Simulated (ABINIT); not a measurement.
# Excitons of AlAs (F-43m): kernels and approximations, part 2 of 3

Wanted: excitons and ε₂ of AlAs (F-43m), with cost.

ABINIT 10.8.3; PBE and many-body steps on it, plane waves. Known limits of the many-body steps: not at the basis limit; no spin-orbit coupling; bindings not settled in the k mesh.

So far. Step 5 (Excitons): The lowest state lies at 2.333 eV, 0.190 eV under the direct gap. Step 6 (Triplet (no exchange term)): The lowest triplet lies at 2.325 eV; without spin-orbit coupling triplets are dark, so no spectrum is read.

## Step 7: Beyond Tamm-Dancoff

Level of this step: Bethe-Salpeter equation on PBE with a scissors shift, plane waves, norm-conserving pseudopotentials (ABINIT).

The input, run.abi:

```
acell 3*1.0 Angstrom
rprim 
  0.000000000000 2.830400000000 2.830400000000
  2.830400000000 0.000000000000 2.830400000000
  2.830400000000 2.830400000000 -0.000000000000
ntypat 2
znucl 13 33
natom 2
typat 1 2
xred 
  0.000000000000 0.000000000000 0.000000000000
  0.250000000000 0.250000000000 0.250000000000
pp_dirpath "pseudos"
pseudos "Al.upf, As.upf"
ecut 44
ngkpt 6 6 6
nshiftk 1
shiftk 0 0 0
kptopt 1
chksymbreak 0
istwfk *1
occopt 1
irdwfk 1
optdriver 99
bs_calctype 1
mbpt_sciss 0.478 eV
bs_loband 11
nband 15
bs_exchange_term 1
bs_coulomb_term 11
bs_coupling 1
bs_algorithm 1
bs_freq_mesh 0 7 0.05 eV
zcut 0.15 eV
ecuteps 4
ecutwfn 22
inclvkb 2
irdscr 1
indata_prefix "in"
outdata_prefix "out"
tmpdata_prefix "tmp"
```

The run is started by

```bash
$ OMP_NUM_THREADS=1 mpirun -n 8 abinit run.abi > log
```

Numbers of over 12 decimals in the logs are rounded to 6 here.

Log:

```text
.Version 10.8.3 of ABINIT. v10.8.2 released Aug 2026.

 Symmetries : space group F-4 3 m (#216); Bravais cF (face-center cubic)
[... echo of the input left out ...]
== DATASET  1 ==================================================================
-   mpi_nproc: 8, omp_nthreads: 1 (-1 if OMP is not activated)

--- !DatasetInfo
iteration_state: {dtset: 1, }
dimensions: {natom: 2, nkpt: 16, mband: 15, nsppol: 1, nspinor: 1, nspden: 1, mpw: 1527, }
cutoff_energies: {ecut:  22.0, pawecutdg:  -1.0, }
electrons: {nelect:   2.60000000E+01, charge:   0.00000000E+00, occopt:   1.00000000E+00, tsmear:   1.00000000E-02, }

 Exciton: Calculation of dielectric properties by solving the Bethe-Salpeter equation
 in frequency domain and reciprocal space on a transitions basis set.
 Based on a program developed by L. Reining, V. Olevano, F. Sottile,
 S. Albrecht, and G. Onida. Incorporated in ABINIT by M. Giantomassi.

.Using double precision arithmetic ; gwpc =  8

[... cell and pseudopotentials left out ...]
--------------------------------------------------------------------------------

 ==== K-mesh for the wavefunctions ====
 Number of points in the irreducible wedge :    16
[... list of points left out ...]
 Together with 24 symmetry operations and time-reversal symmetry
 yields   216 points in the full Brillouin Zone.

 ==== Q-mesh for the screening function ====
 Number of points in the irreducible wedge :    16
[... list of points left out ...]
 Together with 24 symmetry operations and time-reversal symmetry
 yields   216 points in the full Brillouin Zone.

 vcoul_init : cutoff-mode = AUXILIARY_FUNCTION
 q-points for optical limit:   1
     1)      0.000010    0.000020    0.000030
 setmesh: FFT mesh size selected  =    24x   24x   24
[...]
q = (  0.982961  0.000000  0.000000) [r.l.u.]
 q = (  0.000000  0.982961  0.000000) [r.l.u.]
 q = (  0.000000  0.000000  0.982961) [r.l.u.]
 q = (  0.000000  0.851269  0.851269) [r.l.u.]
 q = (  0.851269  0.000000  0.851269) [r.l.u.]
 q = (  0.851269  0.851269  0.000000) [r.l.u.]
 Number of electrons calculated from density =   25.6673; Expected =   26.0000
 average of density, n =  0.083871
 r_s =    1.4172
 omega_plasma =   27.9358 [eV]

. Writing resonant excitonic Hamiltonian on file out_BSR; file size=   0.01 [Gb].
. Writing coupling excitonic Hamiltonian on file out_BSC; file size=   0.01 [Gb].
. Direct diagonalization of the full excitonic Hamiltonian, Matrix size= 2592
. Using LAPACK sequential version to solve FHv = ev with H positive definite.
 First excitonic eigenvalue:    2.33 [eV].
 Last  excitonic eigenvalue:   11.72 [eV].

 GW  direct gap       2.52  0.00 [eV]
 EXC direct gap       2.33  0.00 [eV]
 EXC binding energy   0.19  0.00 [eV]

 Excitonic eigenvalues up to the GW energy gap [eV]
*** (  2.33  0.00)
*** (  2.33  0.00)
*** (  2.33  0.00)

 Macroscopic dielectric function:
 omega [eV] <KS_RPA_nlf>  <GW_RPA_nlf>  <BSE>
   0.0000  10.4119   0.0000   9.3560   0.0000   9.9786   0.0000
   0.0500  10.4137   0.0109   9.3572   0.0073   9.9802   0.0101
   0.1000  10.4191   0.0219   9.3608   0.0145   9.9852   0.0201
[...]
0.4000  10.5294   0.0907   9.4337   0.0594  10.0864   0.0829
   0.4500  10.5614   0.1030   9.4547   0.0673  10.1157   0.0941

 Writing KS-RPA macroscopic dielectric function without local fields to file: out_RPA_NLF_MDF
 Writing GW-RPA macroscopic dielectric function without local fields to file: out_GW_NLF_MDF
 Writing EXC Macroscopic dielectric function to file: out_EXC_MDF

== END DATASET(S) ==============================================================
================================================================================

 -outvars: echo values of variables after computation  --------
           etotal      0.0000000000E+00
            nband          15
             nkpt          16
          spgroup         216
 [... the other variables as echoed above ...]

 Calculation completed.
```

The job ended after 2.3 min (8 MPI ranks of Arm Neoverse V1, shared host; peak memory 0.89 GiB).

Numbers from this step:

| Quantity | Value |
| --- | --- |
| direct gap of the transition levels | 2.522 eV |
| transitions in the window | 1296 |
| lowest state | 2.33 eV |
| binding of the lowest state below the direct gap | 0.1924 eV |
| Coulomb term of one mesh cell | 0.1886 eV |

The binding is 1.0 times the screened Coulomb term of one mesh cell (0.19 eV), so it is not shown settled.

The lowest state lies at 2.330 eV, 0.192 eV under the direct gap.

Mean over the three Cartesian directions of q; broadening 0.15 eV; transition window only. Limits: finite bands, cutoff and mesh; no spin-orbit coupling; exciton not shown settled in the k mesh. Table of ε₂ by photon energy; read off at these points:

```csv
photon energy (eV),BSE,no electron-hole interaction,"Kohn-Sham, no shift"
0.00,0,0,0
0.20,0.0406,0.0292,0.0442
0.40,0.0832,0.0595,0.0907
0.60,0.130,0.0919,0.142
0.80,0.184,0.128,0.203
1.00,0.248,0.17,0.280
1.20,0.332,0.221,0.384
1.40,0.446,0.285,0.544
1.60,0.619,0.372,0.844
1.80,0.923,0.501,1.64
2.00,1.62,0.725,4.32
2.20,4.04,1.24,3.00
2.35,6.72,2.33,2.36
2.40,6.00,3.03,2.41
2.60,3.53,4.03,3.62
2.80,4.65,2.40,8.53
3.00,10.8,2.94,23.4
3.05,14.4,3.34,24.6
3.20,31.5,5.78,14.0
3.25,32.4,7.36,11.0
3.40,17.8,17.2,7.36
3.50,11.1,24.4,7.69
3.60,8.38,20.7,9.47
3.80,9.84,8.47,16.4
4.00,18.2,8.00,35.7
4.15,29.0,11.2,43.3
4.20,33.9,12.9,42.4
4.25,37.7,15.1,39.1
4.40,31.9,26.2,22.6
4.60,17.6,42.8,10.7
4.65,14.3,43.2,9.88
4.80,8.34,31.6,8.76
5.00,5.79,13.6,6.44
5.20,4.93,9.41,4.75
5.40,3.59,7.18,5.49
5.60,3.81,5.03,6.07
5.80,4.40,5.29,5.83
6.00,4.02,6.27,6.91
6.20,5.00,5.60,5.65
6.40,4.59,7.10,5.37
6.60,3.98,5.94,5.73
6.80,4.48,5.11,4.48
```

## Step 8: Dielectric constant by perturbation theory

ε∞ sets how strongly the crystal screens. Perturbation theory gives it with local fields and without a sum over empty bands.

This step: DFT, PBE, linear response to an electric field, plane waves, norm-conserving pseudopotentials.

The input, run.abi:

```
acell 3*1.0 Angstrom
rprim 
  0.000000000000 2.830400000000 2.830400000000
  2.830400000000 0.000000000000 2.830400000000
  2.830400000000 2.830400000000 -0.000000000000
ntypat 2
znucl 13 33
natom 2
typat 1 2
xred 
  0.000000000000 0.000000000000 0.000000000000
  0.250000000000 0.250000000000 0.250000000000
pp_dirpath "pseudos"
pseudos "Al.upf, As.upf"
ecut 44
ngkpt 8 8 8
nshiftk 1
shiftk 0.5 0.5 0.5
chksymbreak 0
ndtset 3
nband 13
occopt 1
istwfk *1
nstep 60
tolwfr1 1e-18
iscf2 -3
rfelfd2 2
kptopt2 2
getwfk2 1
tolwfr2 1e-18
rfelfd3 3
kptopt3 2
getwfk3 1
getddk3 2
tolvrs3 1e-08
rfdir 1 1 1
nqpt2 1
nqpt3 1
qpt 0 0 0
prtwf3 0
prtden 0
optforces1 0
optstress1 0
kptopt1 1
indata_prefix "in"
outdata_prefix "out"
tmpdata_prefix "tmp"
```

Log:

```text
.Version 10.8.3 of ABINIT. v10.8.2 released Aug 2026.

 DATASET    1 : space group F-4 3 m (#216); Bravais cF (face-center cubic)
[... echo of the input left out ...]
== DATASET  1 ==================================================================
-   mpi_nproc: 8, omp_nthreads: 1 (-1 if OMP is not activated)

--- !DatasetInfo
iteration_state: {dtset: 1, }
dimensions: {natom: 2, nkpt: 60, mband: 13, nsppol: 1, nspinor: 1, nspden: 1, mpw: 4286, }
cutoff_energies: {ecut:  44.0, pawecutdg:  -1.0, }
[...]
(from electric field response)
   if specified in the inputs, charge neutrality has been imposed
     j1       j2             matrix element
  dir pert dir pert     real part    imaginary part

[...]
2    2   3    4        -0.0000000000         0.0000000000
   3    2   3    4        -2.1177301509         0.0000000000

== END DATASET(S) ==============================================================
================================================================================

 -outvars: echo values of variables after computation  --------
          spgroup         216
 [... the other variables as echoed above ...]

 Calculation completed.
```

It took 5.4 min on 8 MPI ranks; peak memory 1.5 GiB; 43 min of CPU time.

The field response gives a mean ε∞ of 9.42, which the model screening below takes as its input.

## Step 9: Model screening

This step: Bethe-Salpeter equation on PBE with a scissors shift, plane waves, norm-conserving pseudopotentials.

The input, run.abi:

```
acell 3*1.0 Angstrom
rprim 
  0.000000000000 2.830400000000 2.830400000000
  2.830400000000 0.000000000000 2.830400000000
  2.830400000000 2.830400000000 -0.000000000000
ntypat 2
znucl 13 33
natom 2
typat 1 2
xred 
  0.000000000000 0.000000000000 0.000000000000
  0.250000000000 0.250000000000 0.250000000000
pp_dirpath "pseudos"
pseudos "Al.upf, As.upf"
ecut 44
ngkpt 6 6 6
nshiftk 1
shiftk 0 0 0
kptopt 1
chksymbreak 0
istwfk *1
occopt 1
irdwfk 1
optdriver 99
bs_calctype 1
mbpt_sciss 0.478 eV
bs_loband 11
nband 16
bs_exchange_term 1
bs_coulomb_term 21
bs_coupling 0
bs_algorithm 2
bs_freq_mesh 0 9 0.05 eV
zcut 0.15 eV
ecuteps 4
ecutwfn 22
inclvkb 2
mdf_epsinf 9.42
irdden 1
bs_haydock_niter 300
bs_haydock_tol -0.02 0
indata_prefix "in"
outdata_prefix "out"
tmpdata_prefix "tmp"
```

Log:

```text
.Version 10.8.3 of ABINIT. v10.8.2 released Aug 2026.

 Symmetries : space group F-4 3 m (#216); Bravais cF (face-center cubic)
[... echo of the input left out ...]
== DATASET  1 ==================================================================
-   mpi_nproc: 8, omp_nthreads: 1 (-1 if OMP is not activated)

--- !DatasetInfo
iteration_state: {dtset: 1, }
dimensions: {natom: 2, nkpt: 16, mband: 16, nsppol: 1, nspinor: 1, nspden: 1, mpw: 1527, }
cutoff_energies: {ecut:  22.0, pawecutdg:  -1.0, }
[...]
0.0500  11.1694   0.0113  10.0577   0.0075  10.8329   0.0101
   0.1000  11.1750   0.0226  10.0614   0.0150  10.8379   0.0202
[...]
0.4000  11.2885   0.0932  10.1369   0.0614  10.9395   0.0832
   0.4500  11.3213   0.1059  10.1586   0.0696  10.9688   0.0943

== END DATASET(S) ==============================================================
================================================================================

 -outvars: echo values of variables after computation  --------
           etotal      0.0000000000E+00
            nband          16
             nkpt          16
          spgroup         216
 [... the other variables as echoed above ...]

 Calculation completed.
```

It took 56 s on 8 MPI ranks; peak memory 0.79 GiB.

Numbers from this step:

| Item | Value |
| --- | --- |
| direct gap of the transition levels | 2.522 eV |
| transitions in the window | 1944 |
| Coulomb term of one mesh cell | 0.2029 eV |

## Step 10: Empty states on the mesh, 6×6×6 mesh, 27 bands

This step: DFT, PBE, plane waves, norm-conserving pseudopotentials.

The input, run.abi:

```
acell 3*1.0 Angstrom
rprim 
  0.000000000000 2.830400000000 2.830400000000
  2.830400000000 0.000000000000 2.830400000000
  2.830400000000 2.830400000000 -0.000000000000
ntypat 2
znucl 13 33
natom 2
typat 1 2
xred 
  0.000000000000 0.000000000000 0.000000000000
  0.250000000000 0.250000000000 0.250000000000
pp_dirpath "pseudos"
pseudos "Al.upf, As.upf"
ecut 44
ngkpt 6 6 6
nshiftk 1
shiftk 0.11 0.21 0.31
kptopt 3
chksymbreak 0
iscf -2
irdden 1
istwfk *1
nband 27
nbdbuf 4
tolwfr 1e-09
nstep 60
prtvol 0
indata_prefix "in"
outdata_prefix "out"
tmpdata_prefix "tmp"
```

Log:

```text
.Version 10.8.3 of ABINIT. v10.8.2 released Aug 2026.

 Symmetries : space group F-4 3 m (#216); Bravais cF (face-center cubic)
[... echo of the input left out ...]
== DATASET  1 ==================================================================
-   mpi_nproc: 8, omp_nthreads: 1 (-1 if OMP is not activated)

--- !DatasetInfo
iteration_state: {dtset: 1, }
dimensions: {natom: 2, nkpt: 216, mband: 27, nsppol: 1, nspinor: 1, nspden: 1, mpw: 4286, }
cutoff_energies: {ecut:  44.0, pawecutdg:  -1.0, }
[...]
-1.10117   -0.27270    0.15409    0.16084    0.16218    0.24593    0.31916    0.32269
   0.32393    0.48709    0.49353    0.49490    0.58345    0.58557    0.59320    0.71807
   1.01978    1.02424    1.03264
 prteigrs : prtvol=0 or 1, do not print more k-points.

== END DATASET(S) ==============================================================
================================================================================

 -outvars: echo values of variables after computation  --------
            nband          27
             nkpt         216
          spgroup         216
 [... the other variables as echoed above ...]

 Calculation completed.
```

Run time: 55 s. Hardware: 8 MPI ranks; peak memory 0.89 GiB; 7.3 min of CPU time.

Numbers from this step:

```yaml
gap: 1.506 eV
k_of_the_valence_top: 0.0183, 0.035, 0.0517
k_of_the_conduction_bottom: 0.0183, -0.465, -0.4483
least_direct_gap: 2.279 eV
k_points_computed: 216
lowest_point_of_the_top_converged_band_above_the_valence_top: 11.73 eV
```

On this mesh the gap is 1.506 eV.

## Step 11: Shifted k mesh (6×6×6)

This step: Bethe-Salpeter equation on PBE with a scissors shift, plane waves, norm-conserving pseudopotentials.

Changes to run.abi since step 10:

```diff
@@ -20,10 +20,23 @@
 chksymbreak 0
-iscf -2
+istwfk *1
+occopt 1
+irdwfk 1
+optdriver 99
+bs_calctype 1
+mbpt_sciss 0.478 eV
+bs_loband 11
+nband 17
+bs_exchange_term 1
+bs_coulomb_term 21
+bs_coupling 0
+bs_algorithm 2
+bs_freq_mesh 0 9 0.05 eV
+zcut 0.15 eV
+ecuteps 3
+ecutwfn 22
+inclvkb 2
+mdf_epsinf 9.42
 irdden 1
-istwfk *1
-nband 27
-nbdbuf 4
-tolwfr 1e-09
-nstep 60
-prtvol 0
+bs_haydock_niter 300
+bs_haydock_tol -0.02 0
 indata_prefix "in"
```

Log:

```text
.Version 10.8.3 of ABINIT. v10.8.2 released Aug 2026.

 Symmetries : space group F-4 3 m (#216); Bravais cF (face-center cubic)
[... echo of the input left out ...]
== DATASET  1 ==================================================================
-   mpi_nproc: 8, omp_nthreads: 1 (-1 if OMP is not activated)

--- !DatasetInfo
iteration_state: {dtset: 1, }
dimensions: {natom: 2, nkpt: 216, mband: 17, nsppol: 1, nspinor: 1, nspden: 1, mpw: 1526, }
cutoff_energies: {ecut:  22.0, pawecutdg:  -1.0, }
[...]
0.0500  10.3987   0.0088   9.4348   0.0061  10.3235   0.0085
   0.1000  10.4030   0.0176   9.4378   0.0122  10.3277   0.0171
[...]
0.4000  10.4915   0.0722   9.4991   0.0497  10.4134   0.0698
   0.4500  10.5170   0.0818   9.5167   0.0562  10.4381   0.0791

== END DATASET(S) ==============================================================
================================================================================

 -outvars: echo values of variables after computation  --------
           etotal      0.0000000000E+00
            nband          17
             nkpt         216
          spgroup         216
 [... the other variables as echoed above ...]

 Calculation completed.
```

The job ended after 1.7 min (8 MPI ranks; peak memory 3.1 GiB).

Numbers from this step:

* direct gap of the transition levels: 2.757 eV
* transitions in the window: 2592
* Coulomb term of one mesh cell: 0.2029 eV

[end of part 2 of 3]

[Paths, hosts, dates, memory and timing lines, banners, echoed tables and standing remarks are left out of the program output.]

[Logs are printed without paths, hosts, clocks, repeated set-up lines and the standing remarks that a program may print on its own settings, such as how far it seeks lower states.]

[Runs of the session that timed out or met a known fault of the program may be left out.]

[Hosts, paths, dates, database ids (printed as entryN), source tags and the programs' standing remarks are cut or masked in the printed files.]

[G0W0 gaps are taken among the corrected bands and points alone; a level outside them can change the order at an edge.]

[Where the unnamed code stands beside ABINIT at settings called matched, ABINIT's density can come from a denser mesh and the files from another edition; pairs whose starting gaps differed by over 0.03 eV were left out, so agreement reads better than it is.]
